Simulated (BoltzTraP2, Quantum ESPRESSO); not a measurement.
# Carriers in GaP

Wanted: the gap, valleys, effective masses and constant-relaxation-time transport of GaP.

Main program and level: Quantum ESPRESSO 7.5; DFT LDA, scalar-relativistic, plane waves, PseudoDojo norm-conserving pseudopotentials.

## Step 1: Set-up

The structure is cubic, space group F-43m (No. 216). The conventional cell has a = 5.451 Å, b = 5.451 Å, c = 5.451 Å, α = 90.00°, β = 90.00°, γ = 90.00°. Nearest to Ga lie 4 P at 2.36 Å. Nearest to P lie 4 Ga at 2.36 Å. Farther neighbours are not listed.

## Step 2: A first look on a coarse mesh

A coarse mesh with broad smearing shows cheaply whether there is a gap and how far the cell is from rest. The later settings follow from it.

File probe.in:

```
&control
   calculation = 'scf'
   prefix = 'x'
   outdir = './tmp'
   pseudo_dir = './pseudo'
   tprnfor = .true.
   tstress = .true.
   verbosity = 'high'
/
&system
   ibrav = 0
   nat = 2
   ntyp = 2
   ecutwfc = 80.0
   occupations = 'smearing'
   smearing = 'gaussian'
   degauss = 0.01
/
&electrons
   conv_thr = 1.0d-07
   mixing_beta = 0.7
   electron_maxstep = 100
/
ATOMIC_SPECIES
 Ga     69.7230  Ga.upf
 P      30.9738  P.upf
CELL_PARAMETERS angstrom
     0.000000000    2.725250000    2.725250000
     2.725250000    0.000000000    2.725250000
     2.725250000    2.725250000    0.000000000
ATOMIC_POSITIONS crystal
 Ga     0.000000000   0.000000000   0.000000000
 P      0.750000000   0.750000000   0.750000000
K_POINTS automatic
 6 6 6 0 0 0
```

Started as:

```bash
$ OMP_NUM_THREADS=1 mpirun -n 8 pw.x -nk 8 -in probe.in > probe.out
```

Output:

```text
Program PWSCF v.7.5

     This program is part of the open-source Quantum ESPRESSO suite
     for quantum simulation of materials; please cite
         "P. Giannozzi et al., J. Phys.:Condens. Matter 21 395502 (2009);
         "P. Giannozzi et al., J. Phys.:Condens. Matter 29 465901 (2017);
         "P. Giannozzi et al., J. Chem. Phys. 152 154105 (2020);
     in publications or presentations arising from this work. More details at

     Message from routine setup:
     using ibrav=0 with symmetry is DISCOURAGED, use correct ibrav instead

     G-vector sticks info
     --------------------
     sticks:   dense  smooth     PW     G-vecs:    dense   smooth      PW
     Sum        1159    1159    349                26469    26469    4279

     Using Slab Decomposition

     bravais-lattice index     =            0
     lattice parameter (alat)  =       7.2832  a.u.
     unit-cell volume          =     273.1780 (a.u.)^3
     number of atoms/cell      =            2
     number of atomic types    =            2
     number of electrons       =        18.00
     number of Kohn-Sham states=           13
     kinetic-energy cutoff     =      80.0000  Ry
     charge density cutoff     =     320.0000  Ry
     scf convergence threshold =      1.0E-07
     mixing beta               =       0.7000
     number of iterations used =            8  plain     mixing
     Exchange-correlation= SLA  PW   NOGX NOGC
                           (   1   4   0   0   0   0   0)

     celldm(1)=   7.283166  celldm(2)=   0.000000  celldm(3)=   0.000000
     celldm(4)=   0.000000  celldm(5)=   0.000000  celldm(6)=   0.000000

     crystal axes: (cart. coord. in units of alat)
               a(1) = (   0.000000   0.707107   0.707107 )
               a(2) = (   0.707107   0.000000   0.707107 )
               a(3) = (   0.707107   0.707107   0.000000 )

     reciprocal axes: (cart. coord. in units 2 pi/alat)
               b(1) = ( -0.707107  0.707107  0.707107 )
               b(2) = (  0.707107 -0.707107  0.707107 )
               b(3) = (  0.707107  0.707107 -0.707107 )

     PseudoPot. # 1 for Ga read from file:
     ./pseudo/Ga.upf
     Pseudo is Norm-conserving + core correction, Zval = 13.0
     Using radial grid of 1858 points,  6 beta functions with:
                l(1) =   0
                l(2) =   0
                l(3) =   1
                l(4) =   1
                l(5) =   2
                l(6) =   2

     PseudoPot. # 2 for P  read from file:
     ./pseudo/P.upf
     Pseudo is Norm-conserving + core correction, Zval =  5.0
     Using radial grid of 1298 points,  6 beta functions with:
                l(1) =   0
                l(2) =   0
                l(3) =   1
                l(4) =   1
                l(5) =   2
                l(6) =   2

     atomic species   valence    mass     pseudopotential
     Ga               13.00    69.72300     Ga( 1.00)
     P                 5.00    30.97380     P ( 1.00)

     24 Sym. Ops. (no inversion) found

                                    s                        frac. trans.

      isym =  1     identity

 cryst.   s( 1) = (     1          0          0      )
                  (     0          1          0      )
                  (     0          0          1      )

 cart.    s( 1) = (  1.0000000 -0.0000000  0.0000000 )
                  ( -0.0000000  1.0000000  0.0000000 )
                  ( -0.0000000  0.0000000  1.0000000 )

      isym =  2     180 deg rotation - cart. axis [0,0,1]

 cryst.   s( 2) = (     0          1         -1      )
                  (     1          0         -1      )
                  (     0          0         -1      )

 cart.    s( 2) = ( -1.0000000  0.0000000  0.0000000 )
                  (  0.0000000 -1.0000000  0.0000000 )
                  (  0.0000000 -0.0000000  1.0000000 )

      isym =  3     180 deg rotation - cart. axis [0,1,0]

 cryst.   s( 3) = (     0         -1          1      )
                  (     0         -1          0      )
                  (     1         -1          0      )

 cart.    s( 3) = ( -1.0000000 -0.0000000 -0.0000000 )
                  (  0.0000000  1.0000000 -0.0000000 )
                  (  0.0000000  0.0000000 -1.0000000 )

      isym =  4     180 deg rotation - cart. axis [1,0,0]

 cryst.   s( 4) = (    -1          0          0      )
                  (    -1          0          1      )
                  (    -1          1          0      )

 cart.    s( 4) = (  1.0000000  0.0000000 -0.0000000 )
                  ( -0.0000000 -1.0000000 -0.0000000 )
                  ( -0.0000000 -0.0000000 -1.0000000 )

      isym =  5     120 deg rotation - cart. axis [-1,-1,-1]

 cryst.   s( 5) = (     0          0          1      )
[...]
cart.    s( 5) = (  0.0000000  1.0000000 -0.0000000 )
[...]
isym =  6     120 deg rotation - cart. axis [-1,1,1]

 cryst.   s( 6) = (     1         -1          0      )
[...]
cart.    s( 6) = ( -0.0000000 -1.0000000 -0.0000000 )
[...]
isym =  7     120 deg rotation - cart. axis [1,1,-1]

 cryst.   s( 7) = (    -1          1          0      )
[...]
cart.    s( 7) = ( -0.0000000  1.0000000  0.0000000 )
[...]
isym =  8     120 deg rotation - cart. axis [1,-1,1]

 cryst.   s( 8) = (     0          0         -1      )
[...]
cart.    s( 8) = (  0.0000000 -1.0000000  0.0000000 )
[...]
isym =  9     120 deg rotation - cart. axis [1,1,1]

 cryst.   s( 9) = (     0          1          0      )
[...]
cart.    s( 9) = ( -0.0000000  0.0000000  1.0000000 )
[...]
isym = 10     120 deg rotation - cart. axis [-1,1,-1]

 cryst.   s(10) = (    -1          0          1      )
[...]
cart.    s(10) = (  0.0000000 -0.0000000  1.0000000 )
[...]
isym = 11     120 deg rotation - cart. axis [1,-1,-1]

 cryst.   s(11) = (     1          0         -1      )
[...]
cart.    s(11) = (  0.0000000  0.0000000 -1.0000000 )
[...]
isym = 12     120 deg rotation - cart. axis [-1,-1,1]

 cryst.   s(12) = (     0         -1          0      )
[...]
cart.    s(12) = ( -0.0000000 -0.0000000 -1.0000000 )
[...]
isym = 13     inv. 180 deg rotation - cart. axis [1,1,0]

 cryst.   s(13) = (     1          0         -1      )
[...]
cart.    s(13) = (  0.0000000 -1.0000000  0.0000000 )
[...]
1.0000   0.0000   0.0000   0.0000   0.0000

          k = 0.2357 0.0000-0.0000 (  3315 PWs)   bands (ev):

    -7.3632  -7.3132  -7.3132  -7.2380  -7.2253  -4.6797   5.0472   6.3505
     6.3505  10.0213  10.9953  12.6897  12.6897

     occupation numbers
     1.0000   1.0000   1.0000   1.0000   1.0000   1.0000   1.0000   1.0000
     1.0000   0.0000   0.0000   0.0000   0.0000

          k = 0.3536 0.1179-0.1179 (  3312 PWs)   bands (ev):

    -7.3918  -7.3023  -7.2989  -7.2417  -7.2210  -3.9142   2.8595   5.5345
     5.7906  10.0408  11.4903  13.0158  13.4685

     occupation numbers
     1.0000   1.0000   1.0000   1.0000   1.0000   1.0000   1.0000   1.0000
     1.0000   0.0000   0.0000   0.0000   0.0000

          k =-0.2357-0.4714 0.4714 (  3293 PWs)   bands (ev):

    -7.4083  -7.2995  -7.2932  -7.2348  -7.2212  -2.9293   0.9697   4.7549
     5.7252   9.9660  11.9288  13.1495  14.5245

     occupation numbers
     1.0000   1.0000   1.0000   1.0000   1.0000   1.0000   1.0000   1.0000
     1.0000   0.0000   0.0000   0.0000   0.0000

          k =-0.1179-0.3536 0.3536 (  3300 PWs)   bands (ev):

    -7.4011  -7.3015  -7.2979  -7.2297  -7.2275  -3.2198   1.4629   4.5263
     6.1718  10.2003  12.1283  12.7363  14.6287

     occupation numbers
     1.0000   1.0000   1.0000   1.0000   1.0000   1.0000   1.0000   1.0000
     1.0000   0.0000   0.0000   0.0000   0.0000

          k = 0.0000-0.2357 0.2357 (  3309 PWs)   bands (ev):

[...]
occupation numbers
[...]
k = 0.4714 0.0000-0.0000 (  3302 PWs)   bands (ev):

[...]
occupation numbers
[...]
k =-0.1179-0.5893 0.5893 (  3302 PWs)   bands (ev):

[...]
occupation numbers
[...]
k =-0.0000-0.4714 0.4714 (  3298 PWs)   bands (ev):

[...]
occupation numbers
[...]
k =-0.7071 0.0000 0.0000 (  3306 PWs)   bands (ev):

    -7.4408  -7.2663  -7.2643  -7.2643  -7.2093  -2.1526   0.5130   4.6594
     4.6594   8.8685   9.0477  17.7940  17.7940

     occupation numbers
     1.0000   1.0000   1.0000   1.0000   1.0000   1.0000   1.0000   1.0000
     1.0000   0.0000   0.0000   0.0000   0.0000

          k =-0.2357-0.4714 0.7071 (  3301 PWs)   bands (ev):

    -7.4102  -7.2950  -7.2838  -7.2448  -7.2200  -3.0623   1.7304   4.0835
     5.2930  10.8794  11.5492  12.4659  15.3278

     occupation numbers
     1.0000   1.0000   1.0000   1.0000   1.0000   1.0000   1.0000   1.0000
     1.0000   0.0000   0.0000   0.0000   0.0000

          k =-0.1179-0.3536 0.5893 (  3308 PWs)   bands (ev):

    -7.4158  -7.2951  -7.2772  -7.2415  -7.2231  -2.3958   0.8809   3.6262
     4.8600  11.1655  11.7896  13.5992  15.0601

     occupation numbers
     1.0000   1.0000   1.0000   1.0000   1.0000   1.0000   1.0000   1.0000
     1.0000   0.0000   0.0000   0.0000   0.0000

          k =-0.7071 0.2357 0.0000 (  3306 PWs)   bands (ev):

    -7.4267  -7.2838  -7.2694  -7.2511  -7.2177  -2.0823   0.6610   3.9508
     4.0577  10.7194  10.8955  14.7860  14.8127

     occupation numbers
     1.0000   1.0000   1.0000   1.0000   1.0000   1.0000   1.0000   1.0000
     1.0000   0.0000   0.0000   0.0000   0.0000

     the Fermi energy is     8.2343 ev

!    total energy              =    -166.69658619 Ry
     estimated scf accuracy    <          5.5E-09 Ry
     smearing contrib. (-TS)   =      -0.00000000 Ry
     internal energy E=F+TS    =    -166.69658619 Ry

     The total energy is F=E-TS. E is the sum of the following terms:
     one-electron contribution =     -77.18002218 Ry
     hartree contribution      =      52.22858684 Ry
     xc contribution           =     -45.26752696 Ry
     ewald contribution        =     -96.47762389 Ry

     convergence has been achieved in   6 iterations

     Forces acting on atoms (cartesian axes, Ry/au):

     atom    1 type  1   force =     0.00000000    0.00000000    0.00000000
     atom    2 type  2   force =     0.00000000   -0.00000000   -0.00000000
     The non-local contrib.  to forces
     atom    1 type  1   force =    -0.00000000    0.00000000   -0.00000000
     atom    2 type  2   force =    -0.00000000   -0.00000000    0.00000000
     The ionic contribution  to forces
     atom    1 type  1   force =     0.00000000    0.00000000    0.00000000
     atom    2 type  2   force =    -0.00000000    0.00000000    0.00000000
     The local contribution  to forces
     atom    1 type  1   force =     0.00000000    0.00000000    0.00000000
     atom    2 type  2   force =    -0.00000000   -0.00000000   -0.00000000
     The core correction contribution to forces
     atom    1 type  1   force =     0.00000000    0.00000000   -0.00000000
     atom    2 type  2   force =     0.00000000   -0.00000000    0.00000000
     The Hubbard contrib.    to forces
     atom    1 type  1   force =     0.00000000    0.00000000    0.00000000
     atom    2 type  2   force =     0.00000000    0.00000000    0.00000000
     The SCF correction term to forces
     atom    1 type  1   force =    -0.00000000   -0.00000000    0.00000000
     atom    2 type  2   force =     0.00000000   -0.00000000   -0.00000000

     Total force =     0.000000     Total SCF correction =     0.000000

     Computing stress (Cartesian axis) and pressure

          total   stress  (Ry/bohr**3)                   (kbar)     P=      -29.10
  -0.00019783   0.00000000   0.00000000          -29.10        0.00        0.00
   0.00000000  -0.00019783  -0.00000000            0.00      -29.10       -0.00
   0.00000000  -0.00000000  -0.00019783            0.00       -0.00      -29.10

     kinetic stress (kbar)  46718.91      0.00      0.00
                                0.00  46718.91      0.00
                                0.00      0.00  46718.91

     local   stress (kbar)  -2224.24     -0.00     -0.00
                               -0.00  -2224.24     -0.00
                               -0.00     -0.00  -2224.24

     nonloc. stress (kbar) -30993.97      0.00     -0.00
                                0.00 -30993.97     -0.00
                               -0.00     -0.00 -30993.97

     hartree stress (kbar)   9374.95     -0.00      0.00
                               -0.00   9374.95      0.00
                                0.00      0.00   9374.95

     exc-cor stress (kbar)   7507.26      0.00      0.00
                                0.00   7507.26      0.00
                                0.00      0.00   7507.26

     corecor stress (kbar) -13094.42      0.00     -0.00
                                0.00 -13094.42     -0.00
                               -0.00     -0.00 -13094.42

     ewald   stress (kbar) -17317.59      0.00      0.00
                                0.00 -17317.59      0.00
                                0.00      0.00 -17317.59

     hubbard stress (kbar)      0.00      0.00      0.00
                                0.00      0.00      0.00
                                0.00      0.00      0.00

     DFT-D   stress (kbar)      0.00      0.00      0.00
[...]
XDM     stress (kbar)      0.00      0.00      0.00
[...]
dft-nl  stress (kbar)      0.00      0.00      0.00
                                0.00      0.00      0.00
                                0.00      0.00      0.00

     TS-vdW  stress (kbar)      0.00      0.00      0.00
                                0.00      0.00      0.00
                                0.00      0.00      0.00

     MDB     stress (kbar)      0.00      0.00      0.00
                                0.00      0.00      0.00
                                0.00      0.00      0.00

     3D-RISM stress (kbar)      0.00      0.00      0.00
                                0.00      0.00      0.00
                                0.00      0.00      0.00

     Writing all to output data dir ./tmp/x.save/ :
     XML data file, charge density, pseudopotentials, collected wavefunctions

   JOB DONE.
```

Wall time 2 s (8 MPI ranks of Arm Neoverse V2, shared host); peak memory 0.08 GiB; 15 s of CPU time.

This step gave:

```
free energy                  : -2268.0226 eV
energy per atom              : -1134.0113 eV
volume per atom              : 20.24 Å³
pressure                     : -2.91 GPa
gap on the ground-state mesh : 1.498 eV
```

The cell starts stretched (-2.9 GPa), and the mesh shows a gap of 1.50 eV.

(Part 1 of 5 ends here.)

[Launcher and loader lines and one remark on files are left out of these logs.]

[Logs are printed without paths, hosts, clocks, repeated set-up lines and the standing remarks that a program may print on its own settings, such as how far it seeks lower states.]

[Hosts, paths, dates, database ids (printed as entryN), source tags and the programs' standing remarks are cut or masked in the printed files.]
